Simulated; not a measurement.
## Charge state −1 of Y_Mg in MgO (Fm-3m)

One charge state (−1) of a substitutional impurity in MgO (Fm-3m), run in a cell of 54 host atoms with 1 Mg taken out and 1 Y put in.

Calculated with an electronic-structure code; plane-wave PAW DFT, r2SCAN; relaxation and single points of a defect supercell at fixed charge in a uniform background.

### 1. Starting point

The cell holds 54 atoms: 26 Mg, 27 O and 1 Y. Cell: a = 8.925 Å, b = 8.925 Å, c = 8.925 Å, α = 60.0°, β = 60.0°, γ = 60.0°. It derives from MgO (space group Fm-3m). Nearest the centre at fractional (0.667, 0.667, 0.333): Y51 at 0.00 Å, O28 at 2.10 Å, O44 at 2.10 Å, O32 at 2.10 Å, O34 at 2.10 Å, O46 at 2.10 Å, O50 at 2.10 Å, Mg9 at 2.98 Å. The cell carries charge −1.

Known beforehand: the electronic dielectric constant, 3.24, and the static one, 10.37, from a response run on this crystal (DFPT, PBEsol) at that run's own cell.

The cell's shortest repeat is 8.9 Å.

Spin is on, and the cell's moment is fixed at 2 μB.

### 2. Relaxing the atoms, r2SCAN

Random displacements of about 0.05 Å break the site symmetry at the start, so that the relaxation can reach a distorted minimum if there is one. Forces are taken at one point at (¼, ¼, ¼). The cell holds 1 electron more than the neutral one, with a uniform background that keeps it neutral on the whole. The moment is locked at 2 μB to get this spin state; other moments, where tried, are runs of their own.

Contents of qm1_M2.relax/input.yaml:

```yaml
crystal:
  lattice:
    - [0.0, 6.31124291, 6.31124291]
    - [6.31124291, 0.0, 6.31124291]
    - [6.31124291, 6.31124291, 0.0]
  atoms:
    - { symbol: Mg, position: [0.0, 0.0, 0.0] }
    - { symbol: O, position: [0.16666667, 0.16666667, 0.16666667] }
    - { symbol: Mg, position: [0.0, 0.0, 0.33333333] }
    - { symbol: O, position: [0.16666667, 0.16666667, 0.5] }
    - { symbol: Mg, position: [0.0, 0.0, 0.66666667] }
    - { symbol: O, position: [0.16666667, 0.16666667, 0.83333333] }
    - { symbol: Mg, position: [0.0, 0.33333333, 0.0] }
    - { symbol: O, position: [0.16666667, 0.5, 0.16666667] }
    - { symbol: Mg, position: [0.0, 0.33333333, 0.33333333] }
    - { symbol: O, position: [0.16666667, 0.5, 0.5] }
    - { symbol: Mg, position: [0.0, 0.33333333, 0.66666667] }
    - { symbol: O, position: [0.16666667, 0.5, 0.83333333] }
    - { symbol: Mg, position: [0.0, 0.66666667, 0.0] }
    - { symbol: O, position: [0.16666667, 0.83333333, 0.16666667] }
    - { symbol: Mg, position: [0.0, 0.66666667, 0.33333333] }
    - { symbol: O, position: [0.16666667, 0.83333333, 0.5] }
    - { symbol: Mg, position: [0.0, 0.66666667, 0.66666667] }
    - { symbol: O, position: [0.16666667, 0.83333333, 0.83333333] }
    - { symbol: Mg, position: [0.33333333, 0.0, 0.0] }
    - { symbol: O, position: [0.5, 0.16666667, 0.16666667] }
    - { symbol: Mg, position: [0.33333333, 0.0, 0.33333333] }
    - { symbol: O, position: [0.5, 0.16666667, 0.5] }
    - { symbol: Mg, position: [0.33333333, 0.0, 0.66666667] }
    - { symbol: O, position: [0.5, 0.16666667, 0.83333333] }
    - { symbol: Mg, position: [0.33333333, 0.33333333, 0.0] }
    - { symbol: O, position: [0.5, 0.5, 0.16666667] }
    - { symbol: Mg, position: [0.33333333, 0.33333333, 0.33333333] }
    - { symbol: O, position: [0.5, 0.5, 0.5] }
    - { symbol: Mg, position: [0.33333333, 0.33333333, 0.66666667] }
    - { symbol: O, position: [0.5, 0.5, 0.83333333] }
    - { symbol: Mg, position: [0.33333333, 0.66666667, 0.0] }
    - { symbol: O, position: [0.5, 0.83333333, 0.16666667] }
    - { symbol: Mg, position: [0.33333333, 0.66666667, 0.33333333] }
    - { symbol: O, position: [0.5, 0.83333333, 0.5] }
    - { symbol: Mg, position: [0.33333333, 0.66666667, 0.66666667] }
    - { symbol: O, position: [0.5, 0.83333333, 0.83333333] }
    - { symbol: Mg, position: [0.66666667, 0.0, 0.0] }
    - { symbol: O, position: [0.83333333, 0.16666667, 0.16666667] }
    - { symbol: Mg, position: [0.66666667, 0.0, 0.33333333] }
    - { symbol: O, position: [0.83333333, 0.16666667, 0.5] }
    - { symbol: Mg, position: [0.66666667, 0.0, 0.66666667] }
    - { symbol: O, position: [0.83333333, 0.16666667, 0.83333333] }
    - { symbol: Mg, position: [0.66666667, 0.33333333, 0.0] }
    - { symbol: O, position: [0.83333333, 0.5, 0.16666667] }
    - { symbol: Mg, position: [0.66666667, 0.33333333, 0.33333333] }
    - { symbol: O, position: [0.83333333, 0.5, 0.5] }
    - { symbol: Mg, position: [0.66666667, 0.33333333, 0.66666667] }
    - { symbol: O, position: [0.83333333, 0.5, 0.83333333] }
    - { symbol: Mg, position: [0.66666667, 0.66666667, 0.0] }
    - { symbol: O, position: [0.83333333, 0.83333333, 0.16666667] }
    - { symbol: "Y", position: [0.66666667, 0.66666667, 0.33333333] }
    - { symbol: O, position: [0.83333333, 0.83333333, 0.5] }
    - { symbol: Mg, position: [0.66666667, 0.66666667, 0.66666667] }
    - { symbol: O, position: [0.83333333, 0.83333333, 0.83333333] }
  host:
    repeats: [3, 3, 3]
    atoms:
      - { symbol: Mg, position: [0.0, 0.0, 0.0] }
      - { symbol: O, position: [0.5, 0.5, 0.5] }
total_charge: -1
basis:
  ecutwfc: 500
  xc_grid: 2
hamiltonian:
  xc: r2scan
  pseudopotentials: { kind: paw, paw: { folder: soft_1 } }
kpoints:
  mp_grid: { grid: [1, 1, 1], shift: [0.25, 0.25, 0.25] }
magnetization:
  spin_polarized: true
  initial_magnetization: 2
  spin_locking: { lock_magnetization: hard }
scf:
  occupations: { method: fixed }
  max_iter: 100
output:
  forces: true
  charged_corrections:
    epsilon: 3.24
    static_epsilon: 10.37
    defect_position: [0.666667, 0.666667, 0.333333]
relax:
  f_tol: 0.02
  max_steps: 80
  random_displacement: { amplitude: 0.05, seed: 943 }
checkpoint:
  write: "../qm1_M2.relax.run"
  compress: false
  write_wavefunctions: true
  write_every: 100000
```

Started as:

```
$ dft run input.yaml --threads 4 --pin off --max-ram 7536MiB --backend cpu --events-out ev --progress --plain --runs-dir out
```

Numbers of over 12 decimals in the logs are rounded to 6 here.

Log:

```text
[... repeated set-up lines and file paths are left out, and long positions are rounded to six places ...]
Warning: This run holds its total moment fixed (magnetization.spin_locking.lock_magnetization: hard) and mixes its density by anderson or broyden (scf.mixing.algorithm, typed or taken by auto). [...]
Engine: dft, aarch64-unknown-linux-gnu
Pseudopotentials: kind: paw
Pseudopotential: Mg, paw, valence charge 10, recommended cutoff 500 eV (meta_gga), soft_1/Mg.paw
Pseudopotential: O, paw, valence charge 6, recommended cutoff 500 eV (meta_gga), soft_1/O.paw
Pseudopotential: Y, paw, valence charge 11, recommended cutoff 500 eV (meta_gga), soft_1/Y.paw
Functional definition: r2SCAN
  parameter k0 = 0.174
  parameter k1 = 0.065
  parameter a1 = 4.9479
  exchange = r2scan_x(k0 = k0, k1 = k1, a1 = a1)
  correlation = r2scan_c
Crystal: 54 atoms, lattice volume = 502.776 Å³
Basis set: ecut = 500 eV, 12675 PW (Γ), exchange–correlation on 144×144×144 points (8 copies of the dense FFT grid, shifted against one another)
Bands: 272, of which v1, the nominal top of the filled ones, is band 217 counted from 1 (216 counted from 0)
Symmetry: 1 space group operations
k-points: 1
Non-local potential: Mg, projectors of the file, l = 0: 3, l = 1: 2, l = 2: 1
Non-local potential: O, projectors of the file, l = 0: 2, l = 1: 2, l = 2: 1
Non-local potential: Y, projectors of the file, l = 0: 3, l = 1: 2, l = 2: 2, l = 3: 1
PAW form: soft (Blöchl's): semilocal exchange-correlation on the pseudo side does not see the compensation charge
PAW frozen core: Mg, regenerated for the run's functional (the file was generated under x = pbe(κ = 0.804, μ = 0.219515), c = pbe(β = 0.066725))
PAW frozen core: O, regenerated for the run's functional (the file was generated under x = pbe(κ = 0.804, μ = 0.219515), c = pbe(β = 0.066725))
PAW frozen core: Y, regenerated for the run's functional (the file was generated under x = pbe(κ = 0.804, μ = 0.219515), c = pbe(β = 0.066725))
PAW one-centre angular grid: Mg, 302 points (default); XC on 224 Gauss nodes
PAW one-centre angular grid: O, 302 points (default); XC on 160 Gauss nodes
PAW one-centre angular grid: Y, 590 points (default); XC on 160 Gauss nodes
Initial density: superposition of atomic densities (chi_scale 0.1, normalization cell, long waves kept (reshape's long-wave potential 0.04 eV rms))
Starting moments: Σ|m| = 2 μB on 54 of 54 sites
Initial wavefunctions: pseudopotential atomic-orbital guess
Functional: x = r2scan, c = r2scan; τ floored in thin density (d = 2e-4 eV/Å³)
SCF iter   1: F=—  HF=-69357.257868 eV  |F-HF|=—  |Δ(HF+E_count)|=         —  Δρ=4.02e-2 (↑3.58e-2 ↓4.02e-2)  dr2=2.07e1  dr2_τ=6.09e-1  dr2_m=2.43e-1  M=2.000 μB ∫|m|=2.002 μB  β_m=1.20  ethr=3.10e-3  ⟨swp⟩=5.0  Hψ=1678  notcnv=0  defer=104
preconditioner: auto → Resta (q_TF=auto, 2.662 Å⁻¹)  ε∞=3.2  [insulator: Δε(μ)=0.095 eV  Ē_g=16.432 eV  n_scr=168 (ndim 8)  ℏωp=24.1 eV  f_vac=0.000  ε∞_Penn≈3.2]
spin=Collinear: Resta preconditioning applied to the charge; magnetization (m = ρ↑ − ρ↓) channel mixes plain (no charge-response kernel on spin).
SCF iter   2: F=—  HF=-69362.424063 eV  |F-HF|=—  |Δ(HF+E_count)|=    5.17e0  Δρ=2.67e-2 (↑2.67e-2 ↓2.59e-2)  dr2=1.04e1  dr2_τ=8.26e-2  dr2_m=7.91e-3  M=2.000 μB ∫|m|=2.076 μB  β_m=1.20  ethr=3.10e-3  ⟨swp⟩=3.0  Hψ=819  notcnv=0  defer=104  κ⁻¹=1.0e0(r=1)
SCF iter   3: F=—  HF=-69365.436245 eV  |F-HF|=—  |Δ(HF+E_count)|=    3.01e0  Δρ=1.08e-2 (↑9.27e-3 ↓1.08e-2)  dr2=1.34e0  dr2_τ=2.60e-2  dr2_m=1.98e-2  M=2.000 μB ∫|m|=2.075 μB  β_m=1.20  ethr=2.39e-3  ⟨swp⟩=3.5  Hψ=1133  notcnv=0  defer=105  κ⁻¹=1.3e-1(r=2)
SCF iter   4: F=—  HF=-69366.495274 eV  |F-HF|=—  |Δ(HF+E_count)|=    1.06e0  Δρ=6.93e-3 (↑6.93e-3 ↓4.71e-3)  dr2=8.12e-1  dr2_τ=8.92e-3  dr2_m=3.14e-2  M=2.000 μB ∫|m|=2.065 μB  β_m=1.20  ethr=3.08e-4  ⟨swp⟩=3.5  Hψ=749  notcnv=0  defer=106  κ⁻¹=3.0e-2(r=3)
SCF iter   5: F=—  HF=-69366.481057 eV  |F-HF|=—  |Δ(HF+E_count)|=   1.42e-2  Δρ=5.70e-3 (↑5.70e-3 ↓4.45e-3)  dr2=5.86e-1  dr2_τ=5.84e-3  dr2_m=1.10e-2  M=2.000 μB ∫|m|=2.061 μB  β_m=1.20  ethr=1.87e-4  ⟨swp⟩=2.5  Hψ=450  notcnv=0  defer=106  κ⁻¹=1.2e-3(r=4)
SCF iter   6: F=—  HF=-69366.657168 eV  |F-HF|=—  |Δ(HF+E_count)|=   1.76e-1  Δρ=3.46e-3 (↑3.46e-3 ↓1.93e-3)  dr2=1.84e-1  dr2_τ=3.77e-3  dr2_m=9.18e-3  M=2.000 μB ∫|m|=2.062 μB  β_m=1.20  ethr=1.35e-4  ⟨swp⟩=3.5  Hψ=753  notcnv=0  defer=106  κ⁻¹=2.7e-4(r=5)
SCF iter   7: F=—  HF=-69366.658395 eV  |F-HF|=—  |Δ(HF+E_count)|=   1.23e-3  Δρ=1.88e-3 (↑1.88e-3 ↓1.40e-3)  dr2=4.20e-2  dr2_τ=5.17e-4  dr2_m=1.36e-3  M=2.000 μB ∫|m|=2.059 μB  β_m=1.20  ethr=4.25e-5  ⟨swp⟩=3.5  Hψ=746  notcnv=0  defer=106  κ⁻¹=2.4e-4(r=6)
SCF iter   8: F=—  HF=-69366.663983 eV  |F-HF|=—  |Δ(HF+E_count)|=   5.59e-3  Δρ=7.14e-4 (↑7.14e-4 ↓6.82e-4)  dr2=7.63e-3  dr2_τ=6.17e-5  dr2_m=6.09e-5  M=2.000 μB ∫|m|=2.060 μB  β_m=1.20  ethr=9.67e-6  ⟨swp⟩=3.0  Hψ=676  notcnv=0  defer=106  κ⁻¹=1.4e-4(r=7)
SCF iter   9: F=—  HF=-69366.667480 eV  |F-HF|=—  |Δ(HF+E_count)|=   3.50e-3  Δρ=4.19e-4 (↑4.19e-4 ↓3.67e-4)  dr2=2.52e-3  dr2_τ=3.02e-5  dr2_m=5.97e-5  M=2.000 μB ∫|m|=2.060 μB  β_m=1.20  ethr=1.76e-6  ⟨swp⟩=2.5  Hψ=794  notcnv=0  defer=106  κ⁻¹=7.5e-5(r=8)
SCF iter  10: F=—  HF=-69366.668102 eV  |F-HF|=—  |Δ(HF+E_count)|=   6.22e-4  Δρ=1.77e-4 (↑1.77e-4 ↓1.43e-4)  dr2=5.26e-4  dr2_τ=6.66e-6  dr2_m=1.81e-5  M=2.000 μB ∫|m|=2.059 μB  β_m=1.20  ethr=5.80e-7  ⟨swp⟩=2.0  Hψ=674  notcnv=0  defer=106  κ⁻¹=2.5e-5(r=8)
SCF iter  11: F=—  HF=-69366.668172 eV  |F-HF|=—  |Δ(HF+E_count)|=   6.95e-5  Δρ=1.06e-4 (↑1.06e-4 ↓7.61e-5)  dr2=1.08e-4  dr2_τ=1.49e-6  dr2_m=5.27e-6  M=2.000 μB ∫|m|=2.059 μB  β_m=1.20  ethr=1.21e-7  ⟨swp⟩=2.5  Hψ=671  notcnv=0  defer=106  κ⁻¹=1.4e-5(r=8)
SCF iter  12: F=—  HF=-69366.668200 eV  |F-HF|=—  |Δ(HF+E_count)|=   2.84e-5  Δρ=1.01e-4 (↑1.01e-4 ↓4.68e-5)  dr2=1.12e-4  dr2_τ=1.31e-6  dr2_m=6.95e-6  M=2.000 μB ∫|m|=2.059 μB  β_m=1.20  ethr=2.49e-8  ⟨swp⟩=2.0  Hψ=670  notcnv=0  defer=106  κ⁻¹=7.4e-6(r=8)
SCF iter  13: F=—  HF=-69366.668218 eV  |F-HF|=—  |Δ(HF+E_count)|=   1.73e-5  Δρ=6.38e-5 (↑6.38e-5 ↓2.92e-5)  dr2=3.66e-5  dr2_τ=4.36e-7  dr2_m=2.73e-6  M=2.000 μB ∫|m|=2.059 μB  β_m=1.20  ethr=2.49e-8  ⟨swp⟩=2.5  Hψ=671  notcnv=0  defer=106  κ⁻¹=1.8e-6(r=8)
SCF iter  14: F=—  HF=-69366.668242 eV  |F-HF|=—  |Δ(HF+E_count)|=   2.40e-5  Δρ=4.90e-5 (↑4.90e-5 ↓2.39e-5)  dr2=1.97e-5  dr2_τ=2.90e-7  dr2_m=1.71e-6  M=2.000 μB ∫|m|=2.059 μB  β_m=1.20  ethr=8.43e-9  ⟨swp⟩=3.0  Hψ=672  notcnv=0  defer=106  κ⁻¹=1.4e-5(r=8)
[...]
SCF iter   5: F=—  HF=-69369.375495 eV  |F-HF|=—  |Δ(HF+E_count)|=   7.66e-5  Δρ=5.52e-5 (↑5.31e-5 ↓5.52e-5)  dr2=3.09e-5  dr2_τ=7.47e-7  dr2_m=2.63e-6  M=2.000 μB ∫|m|=2.050 μB  β_m=1.20  ethr=1.24e-7  ⟨swp⟩=2.0  Hψ=671  notcnv=0  defer=103  κ⁻¹=4.0e-4(r=4)
SCF iter   6: F=—  HF=-69369.376129 eV  |F-HF|=—  |Δ(HF+E_count)|=   6.34e-4  Δρ=3.22e-5 (↑3.22e-5 ↓3.09e-5)  dr2=9.17e-6  dr2_τ=1.94e-7  dr2_m=2.80e-7  M=2.000 μB ∫|m|=2.050 μB  β_m=1.20  ethr=7.11e-9  ⟨swp⟩=2.0  Hψ=767  notcnv=0  defer=101  κ⁻¹=3.6e-4(r=5)
SCF iter   7: F=—  HF=-69369.376131 eV  |F-HF|=—  |Δ(HF+E_count)|=   1.61e-6  Δρ=1.76e-5 (↑1.76e-5 ↓1.70e-5)  dr2=2.90e-6  dr2_τ=4.98e-8  dr2_m=2.82e-8  M=2.000 μB ∫|m|=2.050 μB  β_m=1.20  ethr=2.11e-9  ⟨swp⟩=2.0  Hψ=669  notcnv=0  defer=101  κ⁻¹=5.8e-5(r=6)
SCF iter   8: F=—  HF=-69369.376132 eV  |F-HF|=—  |Δ(HF+E_count)|=   7.86e-7  Δρ=7.36e-6 (↑6.40e-6 ↓7.36e-6)  dr2=5.49e-7  dr2_τ=9.62e-9  dr2_m=2.23e-8  M=2.000 μB ∫|m|=2.050 μB  β_m=1.20  ethr=6.68e-10  ⟨swp⟩=2.0  Hψ=628  notcnv=0  defer=101  κ⁻¹=1.5e-5(r=7)
SCF iter   9: F=—  HF=-69369.376132 eV  |F-HF|=—  |Δ(HF+E_count)|=   3.47e-7  Δρ=3.64e-6 (↑3.64e-6 ↓2.33e-6)  dr2=1.04e-7  dr2_τ=2.76e-9  dr2_m=1.46e-8  M=2.000 μB ∫|m|=2.050 μB  β_m=1.20  ethr=1.26e-10  ⟨swp⟩=2.0  Hψ=669  notcnv=0  defer=101  κ⁻¹=2.6e-6(r=8)
SCF iter  10: F=—  HF=-69369.376132 eV  |F-HF|=—  |Δ(HF+E_count)|=   8.36e-8  Δρ=2.54e-6 (↑2.54e-6 ↓1.49e-6)  dr2=4.34e-8  dr2_τ=1.14e-9  dr2_m=5.61e-9  M=2.000 μB ∫|m|=2.050 μB  β_m=1.20  ethr=2.30e-11  ⟨swp⟩=4.0  Hψ=1475  notcnv=0  κ⁻¹=1.0e-5(r=8)
SCF iter  11: F=-69369.376132 eV  HF=-69369.376132 eV  |F-HF|=3.57e-9  |Δ(HF+E_count)|=   4.32e-8  Δρ=7.91e-7 (↑7.91e-7 ↓6.98e-7)  dr2=5.74e-9  dr2_τ=1.28e-10  dr2_m=3.76e-10  M=2.000 μB ∫|m|=2.050 μB  ethr=1.00e-11  ⟨swp⟩=4.0  Hψ=1355  notcnv=0
SCF 10 converged in 11 iterations: F = -69369.376132 eV  dr2 = 5.74e-9
relax step  10: F+E_penalty+E_count = -69369.37613200 eV  Δ(F+E_penalty+E_count) = -4.293e-4 eV  max|allowed force component| = 1.025e-2 eV/Å  Δτ_max = 0.0051 Å  (11 SCF iters, accepted)
NSCF: frozen V_eff on 1 k-points
the band table was solved once a step of the walk had ended and its energy, with any forces and stress, was formed, with the checks that follow a solve (2288 applications of the Hamiltonian). They found nothing against the state; [...]
iter 1 solved again at ethr=1.33e-12 eV; its pass at ethr=3.10e-3 eV (dr2=5.76e-9 eV) is discarded
SCF iter   1: F=—  HF=-69369.376132 eV  |F-HF|=—  |Δ(HF+E_count)|=         —  Δρ=7.91e-7 (↑7.91e-7 ↓6.98e-7)  dr2=5.73e-9  dr2_τ=1.28e-10  dr2_m=3.77e-10  M=2.000 μB ∫|m|=2.050 μB  β_m=1.20  ethr=1.33e-12  ⟨swp⟩=2.0  Hψ=1730  notcnv=0
SCF iter   2: F=-69369.376132 eV  HF=-69369.376132 eV  |F-HF|=1.50e-9  |Δ(HF+E_count)|=   3.23e-9  Δρ=6.77e-7 (↑6.77e-7 ↓5.11e-7)  dr2=4.82e-9  dr2_τ=6.39e-11  dr2_m=1.16e-10  M=2.000 μB ∫|m|=2.050 μB  ethr=1.32e-12  ⟨swp⟩=3.0  Hψ=1018  notcnv=0
SCF 11 converged in 2 iterations: F = -69369.376132 eV  dr2 = 4.82e-9
NSCF: frozen V_eff on 1 k-points
the band table was solved once a step of the walk had ended and its energy, with any forces and stress, was formed, with the checks that follow a solve (1585 applications of the Hamiltonian). They found nothing against the state; [...]
SCF converged after 2 iterations
Stability not checked: this state was not tested for a lower state beside it, because the mixer in use, unlike msr1, does not test its closes by its own steps (another_mixer; see scf.mixing.algorithm and scf.lower_state_search)
Magnetization: 2.0000 μB (218.0000 up, 216.0000 down)
Absolute magnetization: 2.0507 μB (∫|ρ↑−ρ↓|, with the PAW one-centre terms)
Spin contamination: 0.0027 ħ² per cell (⟨S²⟩ above its minimum at these occupations)
Per-site moments (μB) at R_I (Å): [(0.00401537, 0.815924), (0.00949268, 0.853344), (0.00610877, 0.867349), [... 51 left out ...]
Free energy (F): -69369.376132 eV
Harris-Foulkes:  -69369.376132 eV  (|F-HF|=1.50e-9)
Internal energy: -69369.376132 eV  (E = F + TS)
E sigma→0 (E₀):  -69369.376132 eV
Fermi energy:    14.314738 (↑ 14.362726, ↓ 8.042503) eV
--- Per-component energies (eV) ---
  E_band       = -8050.739466
  E_kinetic    = 6893.789162
  E_local      = -44573.143644  (includes V_loc(G=0)·N_el)
  E_nonlocal   = 6497.273191
  E_hartree    = 14845.904023
  E_xc         = -2832.456258
  E_vxc        = -4059.572314  (∫ρ·V_xc dr)
  E_paw        = -15196.205743  (= ΣΔE_a)
  E_vpaw       = -2757.247178  (= ΣTr[D̂ρ^β])
  E_aug_tail   = 0.007339  (compensation charges beyond the density's cutoff)
  E_vtau       = 256.345900  (kinetic-family band-sum trace: ∫τ·v_τ [+ j·A + Jᵃ·Aᵃ] dr)
  E_ewald      = -35002.846430
  E_core_change = -1.697773  (= ΣΔE_core)
  E_smearing   = -0.000000  (= −TS)
  E_closure    = 0.000000  (closes the sum)
  E_deformation_potential = -18.912815  (in the stress; not in F)
  Σ components = -69369.376132   (vs F -69369.376132, Δ=0.00e0)
--- Forces (eV/Å), atoms counted from 1 ---
  atom   1  Mg    -0.00100040     0.00380461     0.00307027
  atom   2  O      0.00199226     0.00116806    -0.00100726
  [... 25 atoms left out ...]
  atom  28  O      0.00590065     0.00443737     0.00833590
  [... 3 atoms left out ...]
  atom  32  O      0.00029140     0.01029136     0.00384420
  [... 1 atom left out ...]
  atom  34  O     -0.00975871    -0.00226463    -0.00728891
  atom  35  Mg    -0.00359851    -0.00405863     0.00031152
  [... 8 atoms left out ...]
  atom  44  O      0.01008563    -0.00276831     0.00315570
  [... 1 atom left out ...]
  atom  46  O     -0.00175387    -0.00694366    -0.00660127
  atom  47  Mg    -0.00715998    -0.00038614    -0.00248055
  [... 2 atoms left out ...]
  atom  50  O     -0.00111292    -0.00144303    -0.00151749
  atom  51  Y      0.00029452    -0.00561878    -0.00857980
  [... 1 atom left out ...]
  atom  53  Mg     0.00366772     0.00022875     0.01053963
  [... 1 atom left out ...]
  max |Σ_I F_I| component: 1.68e-2 eV/Å
--- Charged-cell corrections in eV (Makov–Payne, q = -1.000 e, ε = 10.370) ---
  F (periodic)     = -69369.376132  (uncorrected; the corrections below are reported, never added to it)
  E_corr1          = +0.252188  (monopole, q²α_M/2εL)
  F Makov-Payne    = -69369.123944  (F + E_corr1; no measured alignment; for a localised charge, not one spread in a band: unchecked)
  no potential alignment in this run, which stands beside a crystal: run the host's input off dft write-host-input, and read the two finished runs by dft place-levels (neither reads a slab, a wire or a sheet, whose cell leaves a vacuum)
--- Band table (eV) ---
  k-point 0 ↑: bands = ["-66.9952", "-66.9933", "-66.9553", "-66.9538", [... 264 left out ...] "21.6272", "21.6787", "21.7128", "21.7690"]
  k-point 0 ↓: bands = ["-66.9888", "-66.9870", "-66.9491", "-66.9476", [... 264 left out ...] "21.7536", "21.7767", "21.7991", "21.8571"]
--- Relaxed structure (10 steps of the walk, 6 accepted, 0 SCFs on fresh bases) ---
  F+E_penalty+E_count = -69369.37613200 eV   max|allowed force component| = 1.025e-2 eV/Å
  atoms:
    - { symbol: Mg, position: [0.002241, 0.002456, -0.001769] }
    - { symbol: O, position: [0.166946, 0.167053, 0.166173] }
    [... 25 atoms left out ...]
    - { symbol: O, position: [0.488310, 0.488413, 0.506100] }
    [... 3 atoms left out ...]
    - { symbol: O, position: [0.482927, 0.845830, 0.161516] }
    [... 1 atom left out ...]
    - { symbol: O, position: [0.488361, 0.851284, 0.504694] }
    - { symbol: Mg, position: [0.332184, 0.666043, 0.669632] }
    [... 8 atoms left out ...]
    - { symbol: O, position: [0.845732, 0.483044, 0.161574] }
    [... 1 atom left out ...]
    - { symbol: O, position: [0.851186, 0.488447, 0.504720] }
    - { symbol: Mg, position: [0.665873, 0.332408, 0.669610] }
    [... 2 atoms left out ...]
    - { symbol: O, position: [0.845624, 0.845751, 0.160126] }
    - { symbol: Y, position: [0.666988, 0.667071, 0.333234] }
    [... 1 atom left out ...]
    - { symbol: Mg, position: [0.666125, 0.666200, 0.669705] }
    [... 1 atom left out ...]
```

Wall time 5.2 min (4 threads of Arm Neoverse V2, shared host); peak memory 2.5 GiB.

(Continued in part 2 of 2.)

[Logs are printed without paths, hosts, clocks, repeated set-up lines and the standing remarks that a program may print on its own settings, such as how far it seeks lower states.]

[Hosts, paths, dates, database ids (printed as entryN), source tags and the programs' standing remarks are cut or masked in the printed files.]

[A defect's name tells the site on which it was built; relaxed atoms can leave that site.]

[For some hosts the program warned that the k-mesh of the response run may be too coarse for force constants and the static dielectric constant; such warnings are not shown here.]
